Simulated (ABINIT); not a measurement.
# Beyond one shot: SnSe2 (P-3m1), part 2 of 3

Wanted: G0W0 and self-consistent gaps of SnSe2 (P-3m1), with the cost of the cycles.

ABINIT 10.8.3; PBE and many-body steps on it, plane waves. Known limits of the many-body steps: not at the basis limit; exchange with frozen shells missing; no spin-orbit coupling; coarse k mesh.

So far. Step 5 (evGW0, cycle 1): Against G0W0 in ABINIT (3×3×2 mesh, 225 bands, screening to 163.3 eV, Godby-Needs plasmon pole), the gap moves by +0.229 eV. This first cycle still uses the starting levels; it takes the full correction, at all points of the mesh, and its linearised value is 1.883 eV. Step 6 (evGW0, cycle 2): Against the cycle before, the gap moves by −0.138 eV.

### Step 7. evGW0, cycle 3

Level of this step: evGW0 on PBE, plane waves, norm-conserving pseudopotentials (ABINIT).

File run.abi:

```
acell 3*1.0 Angstrom
rprim 
  3.810999999987 0.000000000003 0.000000000000
  -1.905499999996 3.300422813810 0.000000000000
  0.000000000000 0.000000000000 6.136000000000
ntypat 2
znucl 50 34
natom 3
typat 1 2 2
xred 
  0.000000000000 0.000000000000 0.000000000000
  0.333333333333 0.666666666667 0.249000000000
  0.666666666667 0.333333333333 0.751000000000
pp_dirpath "pseudos"
pseudos "Sn.upf, Se.upf"
ecut 39
ngkpt 3 3 2
nshiftk 1
shiftk 0 0 0
kptopt 1
chksymbreak 0
istwfk *1
occopt 1
irdwfk 1
optdriver 4
nband 225
gwcalctyp 10
ecutsigx 39
symsigma 1
nkptgw 6
kptgw 
  0.0000000000 0.0000000000 0.0000000000
  0.3333333333 0.0000000000 0.0000000000
  0.3333333333 0.3333333333 0.0000000000
  0.0000000000 0.0000000000 0.5000000000
  0.3333333333 0.0000000000 0.5000000000
  0.3333333333 0.3333333333 0.5000000000
bdgw 
  18 27
  18 27
  18 27
  18 27
  18 27
  18 27
ecuteps 6
irdscr 1
ppmodel 1
irdqps 1
indata_prefix "in"
outdata_prefix "out"
tmpdata_prefix "tmp"
```

Run with:

```bash
$ OMP_NUM_THREADS=1 mpirun -n 8 abinit run.abi > log
```

What it wrote:

```text
.Version 10.8.3 of ABINIT. v10.8.2 released Aug 2026.

 Symmetries : space group P-3 m 1 (#164); Bravais hP (primitive hexag.)
[... echo of the input left out ...]
== DATASET  1 ==================================================================
-   mpi_nproc: 8, omp_nthreads: 1 (-1 if OMP is not activated)

--- !DatasetInfo
iteration_state: {dtset: 1, }
dimensions: {natom: 3, nkpt: 6, mband: 225, nsppol: 1, nspinor: 1, nspden: 1, mpw: 6092, }
cutoff_energies: {ecut:  39.0, pawecutdg:  -1.0, }
[...]
.  kptgw no:  4; Maximum DeltaE = (  -0.006   0.000) for band index:  3
.  kptgw no:  5; Maximum DeltaE = (  -0.006   0.000) for band index:  2
.  kptgw no:  6; Maximum DeltaE = (  -0.010   0.000) for band index:  1

== END DATASET(S) ==============================================================
================================================================================

 -outvars: echo values of variables after computation  --------
           etotal      0.0000000000E+00
            nband         225
             nkpt           6
          spgroup         164
 [... the other variables as echoed above ...]

 Calculation completed.
```

Wall time 85 s (8 MPI ranks of Arm Neoverse V2, shared host); peak memory 2.5 GiB; 11 min of CPU time.

This step gave:

```yaml
quasiparticle_gap_on_the_mesh: 1.993 eV
gap_of_the_density_functional_on_the_mesh: 1.063 eV
k_of_the_valence_top: 0, 0, 0
k_of_the_conduction_bottom: 0, 0, 0
least_direct_quasiparticle_gap_on_the_computed_points: 1.993 eV
```

Against the cycle before, the gap moves by +0.019 eV.

### Step 8. evGW0, cycle 4

run.abi is that of step 7.

What it wrote:

```text
.Version 10.8.3 of ABINIT. v10.8.2 released Aug 2026.

 Symmetries : space group P-3 m 1 (#164); Bravais hP (primitive hexag.)
[... echo of the input left out ...]
== DATASET  1 ==================================================================
-   mpi_nproc: 8, omp_nthreads: 1 (-1 if OMP is not activated)

--- !DatasetInfo
iteration_state: {dtset: 1, }
dimensions: {natom: 3, nkpt: 6, mband: 225, nsppol: 1, nspinor: 1, nspden: 1, mpw: 6092, }
cutoff_energies: {ecut:  39.0, pawecutdg:  -1.0, }
[...]
.  kptgw no:  4; Maximum DeltaE = (   0.001   0.000) for band index:  1
.  kptgw no:  5; Maximum DeltaE = (   0.001   0.000) for band index:  2
.  kptgw no:  6; Maximum DeltaE = (   0.002   0.000) for band index:  1

== END DATASET(S) ==============================================================
================================================================================

 -outvars: echo values of variables after computation  --------
           etotal      0.0000000000E+00
            nband         225
             nkpt           6
          spgroup         164
 [... the other variables as echoed above ...]

 Calculation completed.
```

Run time: 87 s. Hardware: 8 MPI ranks; peak memory 2.5 GiB; 12 min of CPU time.

Numbers from this step:

```yaml
quasiparticle_gap_on_the_mesh: 1.990 eV
gap_of_the_density_functional_on_the_mesh: 1.063 eV
k_of_the_valence_top: 0, 0, 0
k_of_the_conduction_bottom: 0, 0, 0
least_direct_quasiparticle_gap_on_the_computed_points: 1.990 eV
```

Against the cycle before, the gap moves by −0.003 eV.

### Step 9. Screening, 3×3×2 mesh, 225 bands, screening to 163.3 eV

This step: RPA screening on PBE, plane waves, norm-conserving pseudopotentials.

File run.abi:

```
acell 3*1.0 Angstrom
rprim 
  3.810999999987 0.000000000003 0.000000000000
  -1.905499999996 3.300422813810 0.000000000000
  0.000000000000 0.000000000000 6.136000000000
ntypat 2
znucl 50 34
natom 3
typat 1 2 2
xred 
  0.000000000000 0.000000000000 0.000000000000
  0.333333333333 0.666666666667 0.249000000000
  0.666666666667 0.333333333333 0.751000000000
pp_dirpath "pseudos"
pseudos "Sn.upf, Se.upf"
ecut 39
ngkpt 3 3 2
nshiftk 1
shiftk 0 0 0
kptopt 1
chksymbreak 0
istwfk *1
occopt 1
irdwfk 1
optdriver 3
nband 225
ecuteps 6
inclvkb 2
awtr 1
symchi 1
gwcalctyp 10
mbpt_sciss 0.794 eV
nqptdm 1
qptdm 
  0 0 0
indata_prefix "in"
outdata_prefix "out"
tmpdata_prefix "tmp"
```

What it wrote:

```text
.Version 10.8.3 of ABINIT. v10.8.2 released Aug 2026.

 Symmetries : space group P-3 m 1 (#164); Bravais hP (primitive hexag.)
[... echo of the input left out ...]
== DATASET  1 ==================================================================
-   mpi_nproc: 8, omp_nthreads: 1 (-1 if OMP is not activated)

--- !DatasetInfo
iteration_state: {dtset: 1, }
dimensions: {natom: 3, nkpt: 6, mband: 225, nsppol: 1, nspinor: 1, nspden: 1, mpw: 6092, }
cutoff_energies: {ecut:  39.0, pawecutdg:  -1.0, }
electrons: {nelect:   4.60000000E+01, charge:   0.00000000E+00, occopt:   1.00000000E+00, tsmear:   1.00000000E-02, }

 SCREENING: Calculation of the susceptibility and dielectric matrices

 Based on a program developped by R.W. Godby, V. Olevano, G. Onida, and L. Reining.
 Incorporated in ABINIT by V. Olevano, G.-M. Rignanese, and M. Torrent.
.Using double precision arithmetic ; gwpc =  8

[... cell and pseudopotentials left out ...]
--------------------------------------------------------------------------------

 ==== K-mesh for the wavefunctions ====
 Number of points in the irreducible wedge :     6
[... list of points left out ...]
 Together with 12 symmetry operations and time-reversal symmetry
 yields    18 points in the full Brillouin Zone.

 ==== Q-mesh for the screening function ====
 Number of points in the irreducible wedge :     6
[... list of points left out ...]
 Together with 12 symmetry operations and time-reversal symmetry
 yields    18 points in the full Brillouin Zone.

 setmesh: FFT mesh size selected  =    25x   25x   45
          total number of points  =        28125

 vcoul_init : cutoff-mode = AUXILIARY_FUNCTION
 q-points for optical limit:   1
     1)      0.000010    0.000020    0.000030

 Dielectric matrix will be calculated only for some
 selected q points provided by the user through the input variables
 nqptdm and qptdm

- screening: taking advantage of time-reversal symmetry
- Maximum band index for partially occupied states nbvw = 23
- Remaining bands to be divided among processors   nbcw = 202
- Number of bands treated by each node ~25

 rdqps: reading QP wavefunctions of the previous step
        looking for file in_QPS
 file not found, 1st iteration initialized with KS eigenelements

 screening : performing a first self-consistency
 update of the energies in W by a scissor operator
 applying a scissor operator of [eV] :   0.794

 Number of electrons calculated from density =   46.0000; Expected =   46.0000
 average of density, n =  0.088322
 r_s =    1.3930
 omega_plasma =   28.6675 [eV]

 calculating chi0 at frequencies [eV] :
  1    0.000000E+00    0.000000E+00
  2    0.000000E+00    2.866746E+01

--------------------------------------------------------------------------------
  q-point number  1        q = ( 0.000000, 0.000000, 0.000000) [r.l.u.]
--------------------------------------------------------------------------------
[... chi0 elements left out ...]
 For q-point:  0.000010 0.000020 0.000030
  dielectric constant =  15.5797
  dielectric constant without local fields =  17.5243

  Average fulfillment of the sum rule on Im[epsilon] for q-point    1 :     85.70  [%]
[... wings left out ...]
== END DATASET(S) ==============================================================
================================================================================

 -outvars: echo values of variables after computation  --------
           etotal      0.0000000000E+00
            nband         225
             nkpt           6
          spgroup         164
 [... the other variables as echoed above ...]

 Calculation completed.
```

Run time: 13 s. Hardware: 8 MPI ranks; peak memory 1.9 GiB.

Numbers from this step:

```
ε∞ with local fields, on this mesh, along the program's q direction : 15.58
the same without local fields                                       : 17.52
plasma frequency                                                    : 28.67 eV
plane waves in the screening matrix                                 : 373
```

This screening uses the functional's bands under a rigid shift, the mean opening of the cycle before.

### Step 10. Screening, 3×3×2 mesh, 225 bands, screening to 163.3 eV

This step: RPA screening on PBE from quasiparticle energies, plane waves, norm-conserving pseudopotentials.

Changes to run.abi since step 9:

```diff
@@ -30,7 +30,11 @@
 symchi 1
+irdqps 1
 gwcalctyp 10
-mbpt_sciss 0.794 eV
-nqptdm 1
+nqptdm 5
 qptdm 
-  0 0 0
+  0.3333333333 0.0000000000 0.0000000000
+  0.3333333333 0.3333333333 0.0000000000
+  0.0000000000 0.0000000000 0.5000000000
+  0.3333333333 0.0000000000 0.5000000000
+  0.3333333333 0.3333333333 0.5000000000
 indata_prefix "in"
```

File mrgscr.stdin:

```
2
merged
q0_SCR
out_SCR
1
```

Run with:

```bash
$ OMP_NUM_THREADS=1 mpirun -n 8 abinit run.abi > log; mrgscr < mrgscr.stdin
```

What it wrote:

```text
.Version 10.8.3 of ABINIT. v10.8.2 released Aug 2026.

 Symmetries : space group P-3 m 1 (#164); Bravais hP (primitive hexag.)
[... echo of the input left out ...]
== DATASET  1 ==================================================================
-   mpi_nproc: 8, omp_nthreads: 1 (-1 if OMP is not activated)

--- !DatasetInfo
iteration_state: {dtset: 1, }
dimensions: {natom: 3, nkpt: 6, mband: 225, nsppol: 1, nspinor: 1, nspden: 1, mpw: 6092, }
cutoff_energies: {ecut:  39.0, pawecutdg:  -1.0, }
[...]
q-point number  1        q = ( 0.333333, 0.000000, 0.000000) [r.l.u.]
--------------------------------------------------------------------------------
[... chi0 elements left out ...]
  Average fulfillment of the sum rule on Im[epsilon] for q-point    2 :     93.00  [%]

--------------------------------------------------------------------------------
  q-point number  2        q = ( 0.333333, 0.333333, 0.000000) [r.l.u.]
--------------------------------------------------------------------------------
[... chi0 elements left out ...]
  Average fulfillment of the sum rule on Im[epsilon] for q-point    3 :     88.94  [%]

 [... 3 further q-points ...]
```

The job ended after 21 s (8 MPI ranks; peak memory 1.8 GiB; 2.8 min of CPU time).

Numbers from this step:

- plasma frequency: 28.67 eV
- plane waves in the screening matrix: 373

This screening reads the quasiparticle levels of the cycle before.

### Step 11. evGW, cycle 1

This step: evGW on PBE, plane waves, norm-conserving pseudopotentials.

Changes to run.abi since step 10:

```diff
@@ -24,12 +24,10 @@
 irdwfk 1
-optdriver 3
+optdriver 4
 nband 225
-ecuteps 6
-inclvkb 2
-awtr 1
-symchi 1
-irdqps 1
 gwcalctyp 10
-nqptdm 5
-qptdm 
+ecutsigx 39
+symsigma 1
+nkptgw 6
+kptgw 
+  0.0000000000 0.0000000000 0.0000000000
   0.3333333333 0.0000000000 0.0000000000
@@ -39,2 +37,13 @@
   0.3333333333 0.3333333333 0.5000000000
+bdgw 
+  18 27
+  18 27
+  18 27
+  18 27
+  18 27
+  18 27
+ecuteps 6
+irdscr 1
+ppmodel 1
+irdqps 1
 indata_prefix "in"
```

Run with:

```bash
$ OMP_NUM_THREADS=1 mpirun -n 8 abinit run.abi > log
```

What it wrote:

```text
.Version 10.8.3 of ABINIT. v10.8.2 released Aug 2026.

 Symmetries : space group P-3 m 1 (#164); Bravais hP (primitive hexag.)
[... echo of the input left out ...]
== DATASET  1 ==================================================================
-   mpi_nproc: 8, omp_nthreads: 1 (-1 if OMP is not activated)

--- !DatasetInfo
iteration_state: {dtset: 1, }
dimensions: {natom: 3, nkpt: 6, mband: 225, nsppol: 1, nspinor: 1, nspden: 1, mpw: 6092, }
cutoff_energies: {ecut:  39.0, pawecutdg:  -1.0, }
[...]
.  kptgw no:  4; Maximum DeltaE = (  -0.081   0.000) for band index:  9
.  kptgw no:  5; Maximum DeltaE = (  -0.082  -0.000) for band index:  1
.  kptgw no:  6; Maximum DeltaE = (   0.048  -0.000) for band index:  4

== END DATASET(S) ==============================================================
================================================================================

 -outvars: echo values of variables after computation  --------
           etotal      0.0000000000E+00
            nband         225
             nkpt           6
          spgroup         164
 [... the other variables as echoed above ...]

 Calculation completed.
```

Run time: 86 s. Hardware: 8 MPI ranks; peak memory 2.5 GiB.

This step gave:

```
quasiparticle gap on the mesh                         : 2.106 eV
gap of the density functional on the mesh             : 1.063 eV
k of the valence top                                  : 0, 0, 0
k of the conduction bottom                            : 0, 0, 0
least direct quasiparticle gap on the computed points : 2.106 eV
```

Against G0W0 in ABINIT (3×3×2 mesh, 225 bands, screening to 163.3 eV, Godby-Needs plasmon pole), the gap moves by +0.223 eV.

### Step 12. Screening, 3×3×2 mesh, 225 bands, screening to 163.3 eV

This step: RPA screening on PBE, plane waves, norm-conserving pseudopotentials.

File run.abi:

```
acell 3*1.0 Angstrom
rprim 
  3.810999999987 0.000000000003 0.000000000000
  -1.905499999996 3.300422813810 0.000000000000
  0.000000000000 0.000000000000 6.136000000000
ntypat 2
znucl 50 34
natom 3
typat 1 2 2
xred 
  0.000000000000 0.000000000000 0.000000000000
  0.333333333333 0.666666666667 0.249000000000
  0.666666666667 0.333333333333 0.751000000000
pp_dirpath "pseudos"
pseudos "Sn.upf, Se.upf"
ecut 39
ngkpt 3 3 2
nshiftk 1
shiftk 0 0 0
kptopt 1
chksymbreak 0
istwfk *1
occopt 1
irdwfk 1
optdriver 3
nband 225
ecuteps 6
inclvkb 2
awtr 1
symchi 1
gwcalctyp 10
mbpt_sciss 0.918 eV
nqptdm 1
qptdm 
  0 0 0
indata_prefix "in"
outdata_prefix "out"
tmpdata_prefix "tmp"
```

What it wrote:

```text
.Version 10.8.3 of ABINIT. v10.8.2 released Aug 2026.

 Symmetries : space group P-3 m 1 (#164); Bravais hP (primitive hexag.)
[... echo of the input left out ...]
== DATASET  1 ==================================================================
-   mpi_nproc: 8, omp_nthreads: 1 (-1 if OMP is not activated)

--- !DatasetInfo
iteration_state: {dtset: 1, }
dimensions: {natom: 3, nkpt: 6, mband: 225, nsppol: 1, nspinor: 1, nspden: 1, mpw: 6092, }
cutoff_energies: {ecut:  39.0, pawecutdg:  -1.0, }
[...]
[... chi0 elements left out ...]
 For q-point:  0.000010 0.000020 0.000030
  dielectric constant =  15.0872
  dielectric constant without local fields =  16.9464

  Average fulfillment of the sum rule on Im[epsilon] for q-point    1 :     85.97  [%]
[... wings left out ...]
== END DATASET(S) ==============================================================
================================================================================

 -outvars: echo values of variables after computation  --------
           etotal      0.0000000000E+00
            nband         225
             nkpt           6
          spgroup         164
 [... the other variables as echoed above ...]

 Calculation completed.
```

Elapsed: 13 s, on 8 MPI ranks; peak memory 1.9 GiB; 1.8 min of CPU time.

Numbers from this step:

```
ε∞ with local fields, on this mesh, along the program's q direction : 15.09
the same without local fields                                       : 16.95
plasma frequency                                                    : 28.67 eV
plane waves in the screening matrix                                 : 373
```

This screening uses the functional's bands under a rigid shift, the mean opening of the cycle before.

[end of part 2 of 3]

[Paths, hosts, dates, memory and timing lines, banners, echoed tables and standing remarks are left out of the program output.]

[Logs are printed without paths, hosts, clocks, repeated set-up lines and the standing remarks that a program may print on its own settings, such as how far it seeks lower states.]

[Runs of the session that timed out or met a known fault of the program may be left out.]

[Hosts, paths, dates, database ids (printed as entryN), source tags and the programs' standing remarks are cut or masked in the printed files.]

[G0W0 gaps are taken among the corrected bands and points alone; a level outside them can change the order at an edge.]

[Where the unnamed code stands beside ABINIT at settings called matched, ABINIT's density can come from a denser mesh and the files from another edition; pairs whose starting gaps differed by over 0.03 eV were left out, so agreement reads better than it is.]
